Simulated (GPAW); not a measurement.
# CdTe (P6_3mc): G0W0 on several meshes in GPAW

Wanted: mesh dependence and cost of G0W0 for CdTe (P6_3mc).

Main program and level: GPAW 26.7.0; LDA and many-body steps on it, plane waves.

## 1. The structure

It takes space group P6_3mc (No. 186, hexagonal). Conventional cell: a = 4.633 Å, b = 4.633 Å, c = 7.602 Å, α = 90.00°, β = 90.00°, γ = 120.00°. Nearest to Cd lie 4 Te at 2.84 to 2.85 Å. Nearest to Te lie 4 Cd at 2.84 to 2.85 Å. Farther neighbours and most contacts between anions are not listed.

As a file:

```xyz
4
Lattice="4.6333 0.0000 0.0000 -2.3166 4.0125 0.0000 0.0000 0.0000 7.6024" Properties=species:S:1:pos:R:3 pbc="T T T"
Cd    0.0000    2.6750    0.0028
Cd    2.3166    1.3375    3.8040
Te    0.0000    2.6750    2.8481
Te    2.3166    1.3375    6.6494
```

The cell and positions are those that the Materials Project relaxed with its own functionals (PBE, PBE+U or r2SCAN), kept fixed. This is not the form that CdTe usually takes at ambient conditions. Spin-orbit coupling is left out unless a step names it.

## 2. Empty states on the mesh, 3×3×2 mesh, 917 bands

This step: GPAW 26.7.0; DFT, LDA, plane waves, PAW.

The sums over transitions need many empty states on a uniform mesh; this step solves for them.

Contents of run.py:

```python
import json
import numpy as np
from gpaw.mpi import world
from gpaw import GPAW

calc = GPAW('gs.gpw').fixed_density(kpts={'size': (3, 3, 2), 'gamma': True},
    parallel={'domain': 1, 'band': 1},
    txt='nscf.txt')
calc.diagonalize_full_hamiltonian(nbands=917)
calc.write('full.gpw', mode='all')
res = {}
kpts = calc.get_ibz_k_points()
res['kpts'] = kpts
res['eigenvalues'] = [calc.get_eigenvalues(kpt=k) for k in range(len(kpts))]
res['n_electrons'] = calc.get_number_of_electrons()

if world.rank == 0:
    with open('result.json', 'w') as f:
        json.dump(res, f, default=lambda x: x.tolist())
```

Started as:

```console
$ mpirun -n 4 gpaw python run.py
```

Numbers of over 12 decimals in the logs are rounded to 6 here.

Log:

```text
Diagonalizing LCAO Hamiltonian
Converting LCAO to pw mode
convergence criteria:
- Maximum integral of absolute [eigenst]ate change: 4e-08 eV^2 / valence electron
maximum number of iterations: 100

SCF iterations
|iter     |     time |      energy | eigst |  dens |
|iter:   1|  |             | +0.30 |       |
|iter:   2|  |             | -1.30 |       |
|iter:   3|  |             | -2.39 |       |
[...]
|iter:   7|  |             | -5.82 |       |
|iter:   8|  |             | -6.71 |       |
|iter:   9|  |             | -7.50c|       |
SCF steps: 9
  __  _  _
 | _ |_)|_||  |
 |__||  | ||/\| - 26.7.0

Input parameters:
  mode=PW(ecut=450.000000),
  convergence={'density': 1e-06, 'bands': -3},
  gpts=array([24, 24, 40]),
  kpts=MonkhorstPack(size=(3, 3, 2), gamma=True),
  maxiter=100,
  nbands=26,
  occupations=Occupations(name='fermi-dirac', width=0.001, fixmagmom=False),
  parallel={'domain': 1, 'band': 1},
  xc=XC(name='LDA')
Matrix size: 3027x3027
# Writing to full.gpw (mode='all')
  [... matrices ...]

timing:  # [seconds]
  Total: 37.677  # ━━━━━━━━━━━━━━━━━━━━━━━━━━━━━━━━━━━━━━━━━━━━━━━━━━━━━━━━━━
```

It took 43 s on 4 MPI ranks of Intel Xeon Platinum 8488C (Sapphire Rapids), shared host; peak memory 3.3 GiB.

Numbers from this step:

- gap: 0.4341 eV
- k of the valence top: 0, 0, 0
- k of the conduction bottom: 0, 0, 0
- least direct gap: 0.4341 eV
- k points computed: 6
- lowest point of the top converged band, above the valence top: 188.7264 eV

On this mesh the gap is 0.434 eV.

## 3. 3×3×2

G0W0 replaces the xc potential by the self-energy, built once from these orbitals. Only a window of levels is corrected, while the sums run over the empty bands that the input names.

This step: G0W0 on LDA, plane waves, PAW.

Contents of run.py:

```python
import json
import numpy as np
from gpaw.mpi import world
from gpaw.response.g0w0 import G0W0

gw = G0W0('full.gpw',
    filename='gw',
    kpts=[0],
    bands=(16, 20),
    ecut=60,
    nbands=149,
    integrate_gamma='WS',
    ppa=True)
gw.calculate()
res = {mode: {k: v for k, v in r.items() if k != 'sigma_eskwn'}
       for mode, r in gw.all_results.items()}

if world.rank == 0:
    with open('result.json', 'w') as f:
        json.dump(res, f, default=lambda x: x.tolist())
```

Started as:

```console
$ mpirun -n 4 gpaw python run.py
```

Log:

```text
Using integrator: PointIntegrator
FrequencyGridDescriptor(from 0.000+0.000j to 0.000+27.211j eV, 2 points)
Nonperiodic BCs:  [False False False]
Using integrator: PointIntegrator
FrequencyGridDescriptor(from 0.000+0.000j to 0.000+27.211j eV, 2 points)
Nonperiodic BCs:  [False False False]
  ___  _ _ _
 |   || | | |
 | | || | | |
 |__ ||_____|
 |___|

BZ k-points: Symmetries present (total): 6

  [... matrices ...]
18 k-points: 3 x 3 x 2 Monkhorst-Pack grid + [0.000000,0.000000,1/4]
6 k-points in the irreducible part of the Brillouin zone
       k-points in crystal coordinates                weights
   0:     0.00000000    0.00000000    0.00000000          1/18
   1:     0.00000000    0.00000000    0.50000000          1/18
   2:     0.33333333    0.00000000    0.00000000          6/18
   3:     0.33333333    0.00000000    0.50000000          6/18
   4:     0.33333333    0.33333333    0.00000000          2/18
   5:     0.33333333    0.33333333    0.50000000          2/18

Distributing spins, k-points and bands (1 x 1 x 4) over 4 processes
Number of blocks: 1

Quasi particle states:
k-points (IBZ indices): [0]
Band range: (16, 20)
  [... matrices ...]
Computational parameters:
Plane wave cut-off: 60 eV
Number of bands: 149
Coulomb cutoff: None
Broadening: 0.1 eV

fxc modes: GW
Kernel: RPA
Using Godby-Needs plasmon-pole approximation:
  Fitting energy: i*E0, E0 = 1.000 Hartree
Summing all q:

Calculating screened Coulomb potential
No Coulomb truncation
FrequencyGridDescriptor(from 0.000+0.000j to 0.000+27.211j eV, 2 points)
Removing empty qpoint cache files...

Calculating chi0 body with:
    Ground state adapter containing:
    Number of spins: 1
    Number of kpoints: 18
    Number of irreducible kpoints: 6
    Number of completely occupied states: 18
    Number of partially occupied states: 18
    Occupied states memory: 6.328125 M / cpu

    Linear response parametrization:
    q_c: [0.0, 0.0, 0.0]
    Number of frequency points: 2
    Planewave cutoff: 60.0
    Number of bands: 149
    Number of planewaves: 135
    Broadening (eta): 1e-06
    comm.size: 4
    kncomm.size: 4
    blockcomm.size: 1

    Memory estimate of potentially large arrays:
        chi0_wGG: 0.556183 M / cpu
Integrating chi0 body.

Symmetries of q_c:
    Direct symmetries (Uq -> q): 6
    Indirect symmetries (TUq -> q): 6
In total 12 allowed symmetries.

  [... matrices ...]
6 groups of equivalent kpoints. 66.666667% reduction.

Integral kind: response function
Integrating chi0 head and wings.

Symmetries of q_c:
    Direct symmetries (Uq -> q): 6
    Indirect symmetries (TUq -> q): 6
In total 12 allowed symmetries.

  [... matrices ...]
6 groups of equivalent kpoints. 66.666667% reduction.

Integral kind: response function wings

Calculating chi0 body with:
    Ground state adapter containing:
    Number of spins: 1
    Number of kpoints: 18
    Number of irreducible kpoints: 6
    Number of completely occupied states: 18
    Number of partially occupied states: 18
    Occupied states memory: 6.328125 M / cpu

[... the further q-points ...]

Results:
f:      Occupation numbers
eps:     KS-eigenvalues [eV]
vxc:     KS vxc [eV]
exx:     Exact exchange [eV]
sigma:   Self-energies [eV]
dsigma:  Self-energy derivatives
Z:       Renormalization factors
qp:      QP-energies [eV]

k-point 0 (0): (0.000, 0.000, 0.000)                GW
band       f     eps     vxc     exx   sigma  dsigma       Z      qp
                                                                   GW
  16   1.000   3.055 -16.051 -17.801   1.821  -0.274   0.785   3.110
  17   1.000   3.055 -16.051 -17.801   1.821  -0.274   0.785   3.110
  18   0.000   3.489 -13.846  -9.547  -3.137  -0.253   0.798   4.417
  19   0.000   4.496 -12.556  -8.162  -3.432  -0.256   0.796   5.262
```

It took 23 s on 4 MPI ranks; peak memory 1.5 GiB; 89 s of CPU time.

Numbers from this step:

* G0W0 gap on the points computed: 1.306 eV
* least direct G0W0 gap on the computed points: 1.306 eV
* Z at the valence top: 0.7849
* Z at the conduction bottom: 0.7982
* starting gap on the mesh: 0.4341 eV
* k of the valence top: 0, 0, 0
* k of the conduction bottom: 0, 0, 0

The gap on the mesh goes from 0.43 eV to 1.31 eV, a correction of +0.87 eV.

## 4. Empty states on the mesh, 6×6×4 mesh, 159 bands

This step: DFT, LDA, plane waves, PAW.

Contents of run.py:

```python
import json
import numpy as np
from gpaw.mpi import world
from gpaw import GPAW

calc = GPAW('gs.gpw').fixed_density(kpts={'size': (6, 6, 4), 'gamma': True},
    nbands=185,
    convergence={'bands': 159},
    txt='nscf.txt')
calc.write('full.gpw', mode='all')
res = {}
kpts = calc.get_ibz_k_points()
res['kpts'] = kpts
res['eigenvalues'] = [calc.get_eigenvalues(kpt=k) for k in range(len(kpts))]
res['n_electrons'] = calc.get_number_of_electrons()

if world.rank == 0:
    with open('result.json', 'w') as f:
        json.dump(res, f, default=lambda x: x.tolist())
```

Started as:

```console
$ mpirun -n 4 gpaw python run.py
```

Log:

```text
Diagonalizing LCAO Hamiltonian
Converting LCAO to pw mode
convergence criteria:
- Maximum integral of absolute [eigenst]ate change: 4e-08 eV^2 / valence electron
maximum number of iterations: 100

SCF iterations
|iter     |     time |      energy | eigst |  dens |
|iter:   1|  |             | +4.05 |       |
|iter:   2|  |             | +2.84 |       |
|iter:   3|  |             | +1.76 |       |
[...]
|iter:  17|  |             | -6.73 |       |
|iter:  18|  |             | -7.21 |       |
|iter:  19|  |             | -7.45c|       |
SCF steps: 19
  __  _  _
 | _ |_)|_||  |
 |__||  | ||/\| - 26.7.0

Input parameters:
  mode=PW(ecut=450.000000),
  convergence={'bands': 159},
  gpts=array([24, 24, 40]),
  kpts=MonkhorstPack(size=(6, 6, 4), gamma=True),
  maxiter=100,
  nbands=185,
  occupations=Occupations(name='fermi-dirac', width=0.001, fixmagmom=False),
  parallel={},
  xc=XC(name='LDA')
# Writing to full.gpw (mode='all')
  [... matrices ...]

timing:  # [seconds]
  Total: 0.098  # ━━━━━━━━━━━━━━━━━━━━━━━━━━━━━━━━━━━━━━━━━━━━━━━━━━━━━━━━━━━
```

Elapsed: 92 s, on 4 MPI ranks; peak memory 1.1 GiB.

Numbers from this step:

| Property | Result |
| --- | --- |
| gap | 0.4341 eV |
| k of the valence top | 0, 0, 0 |
| k of the conduction bottom | 0, 0, 0 |
| least direct gap | 0.4341 eV |
| k points computed | 24 |
| lowest point of the top converged band, above the valence top | 51.5837 eV |

On this mesh the gap is 0.434 eV.

## 5. 6×6×4

This step: G0W0 on LDA, plane waves, PAW.

Contents of run.py:

```python
import json
import numpy as np
from gpaw.mpi import world
from gpaw.response.g0w0 import G0W0

gw = G0W0('full.gpw',
    filename='gw',
    kpts=[0],
    bands=(16, 20),
    ecut=60,
    nbands=149,
    integrate_gamma='WS',
    ppa=True)
gw.calculate()
res = {mode: {k: v for k, v in r.items() if k != 'sigma_eskwn'}
       for mode, r in gw.all_results.items()}

if world.rank == 0:
    with open('result.json', 'w') as f:
        json.dump(res, f, default=lambda x: x.tolist())
```

Started as:

```console
$ mpirun -n 4 gpaw python run.py
```

Log:

```text
Using integrator: PointIntegrator
FrequencyGridDescriptor(from 0.000+0.000j to 0.000+27.211j eV, 2 points)
Nonperiodic BCs:  [False False False]
Using integrator: PointIntegrator
FrequencyGridDescriptor(from 0.000+0.000j to 0.000+27.211j eV, 2 points)
Nonperiodic BCs:  [False False False]
  ___  _ _ _
 |   || | | |
 | | || | | |
 |__ ||_____|
 |___|

BZ k-points: Symmetries present (total): 6

  [... matrices ...]
144 k-points: 6 x 6 x 4 Monkhorst-Pack grid + [1/12,1/12,1/8]
24 k-points in the irreducible part of the Brillouin zone
       k-points in crystal coordinates                weights
   0:     0.00000000    0.00000000    0.00000000          1/144
   1:     0.00000000    0.00000000    0.25000000          2/144
   2:     0.00000000    0.00000000    0.50000000          1/144
[...]
9:     0.33333333   -0.16666667    0.50000000          6/144
          ...
  23:     0.50000000    0.50000000    0.50000000          3/144

Distributing spins, k-points and bands (1 x 1 x 4) over 4 processes
Number of blocks: 1

Quasi particle states:
k-points (IBZ indices): [0]
Band range: (16, 20)
  [... matrices ...]
Computational parameters:
Plane wave cut-off: 60 eV
Number of bands: 149
Coulomb cutoff: None
Broadening: 0.1 eV

fxc modes: GW
Kernel: RPA
Using Godby-Needs plasmon-pole approximation:
  Fitting energy: i*E0, E0 = 1.000 Hartree
Summing all q:

Calculating screened Coulomb potential
No Coulomb truncation
FrequencyGridDescriptor(from 0.000+0.000j to 0.000+27.211j eV, 2 points)
Removing empty qpoint cache files...

Calculating chi0 body with:
    Ground state adapter containing:
    Number of spins: 1
    Number of kpoints: 144
    Number of irreducible kpoints: 24
    Number of completely occupied states: 18
    Number of partially occupied states: 18
    Occupied states memory: 6.328125 M / cpu

    Linear response parametrization:
    q_c: [1.3877787807814457e-17, 1.3877787807814457e-17, 0.0]
    Number of frequency points: 2
    Planewave cutoff: 60.0
    Number of bands: 149
    Number of planewaves: 135
    Broadening (eta): 1e-06
    comm.size: 4
    kncomm.size: 4
    blockcomm.size: 1

    Memory estimate of potentially large arrays:
        chi0_wGG: 0.556183 M / cpu
Integrating chi0 body.

Symmetries of q_c:
    Direct symmetries (Uq -> q): 6
    Indirect symmetries (TUq -> q): 6
In total 12 allowed symmetries.

  [... matrices ...]
24 groups of equivalent kpoints. 83.333333% reduction.

Integral kind: response function
Integrating chi0 head and wings.

Symmetries of q_c:
    Direct symmetries (Uq -> q): 6
    Indirect symmetries (TUq -> q): 6
In total 12 allowed symmetries.

  [... matrices ...]
24 groups of equivalent kpoints. 83.333333% reduction.

Integral kind: response function wings

Calculating chi0 body with:
    Ground state adapter containing:
    Number of spins: 1
    Number of kpoints: 144
    Number of irreducible kpoints: 24
    Number of completely occupied states: 18
    Number of partially occupied states: 18
[... the further q-points ...]

Results:
f:      Occupation numbers
eps:     KS-eigenvalues [eV]
vxc:     KS vxc [eV]
exx:     Exact exchange [eV]
sigma:   Self-energies [eV]
dsigma:  Self-energy derivatives
Z:       Renormalization factors
qp:      QP-energies [eV]

k-point 0 (0): (0.000, 0.000, 0.000)                GW
band       f     eps     vxc     exx   sigma  dsigma       Z      qp
                                                                   GW
  16   1.000   3.055 -16.051 -17.480   1.494  -0.269   0.788   3.106
  17   1.000   3.055 -16.051 -17.480   1.494  -0.269   0.788   3.106
  18   0.000   3.489 -13.846 -10.070  -2.619  -0.245   0.803   4.417
  19   0.000   4.496 -12.556  -8.503  -3.092  -0.249   0.801   5.265
```

Wall time 5.7 min (4 MPI ranks); peak memory 2.4 GiB.

This step gave:

```
G0W0 gap on the points computed              : 1.312 eV
least direct G0W0 gap on the computed points : 1.312 eV
Z at the valence top                         : 0.7881
Z at the conduction bottom                   : 0.8031
starting gap on the mesh                     : 0.4341 eV
k of the valence top                         : 0, 0, 0
k of the conduction bottom                   : 0, 0, 0
```

Against G0W0 in GPAW (3×3×2 mesh, 149 bands, screening to 60 eV, Godby-Needs plasmon pole), the gap moves by +0.005 eV.

## 6. Side by side

Times are wall times on 4 MPI ranks of Intel Xeon Platinum 8488C (Sapphire Rapids), shared host, good to a factor of about two.

```
  run   mesh  bands  screening cutoff (eV)  DFT gap (eV)  gap on the mesh (eV)  direct (eV)     time
3×3×2  3×3×2    149                     60         0.434                 1.306        1.306     23 s
6×6×4  6×6×4    149                     60         0.434                 1.312        1.312  5.7 min
```

## 7. Summary of results

```json
{
 "3×3×2": "1.306 eV",
 "6×6×4": "1.312 eV",
 "known limits": "not at the basis limit; no spin-orbit coupling; coarse k mesh"
}
```

**Reading.** 6×6×4: +0.005 eV against 3×3×2. Bands and cutoff are finite, so the gap is not at the basis limit. The miss can reach some tenths of an eV and take either sign; the mesh is an error of its own. These stock PAW sets were not made for GW; the filled d or f shell of Te lies in the frozen core, which bears on start and correction. In the G0W0 runs levels were corrected at 1 k point alone, so a gap called «on the mesh» is the least over those, and an edge elsewhere would be missed. The 3×3×2 mesh is coarse for this cell, which bears on the long-range parts of exchange and screening. The many-body steps are scalar-relativistic: spin-orbit coupling is not in them.

[Paths, hosts, dates, memory and timing lines, banners, echoed tables and standing remarks are left out of the program output.]

[Logs are printed without paths, hosts, clocks, repeated set-up lines and the standing remarks that a program may print on its own settings, such as how far it seeks lower states.]

[Runs of the session that timed out or met a known fault of the program may be left out.]

[Hosts, paths, dates, database ids (printed as entryN), source tags and the programs' standing remarks are cut or masked in the printed files.]
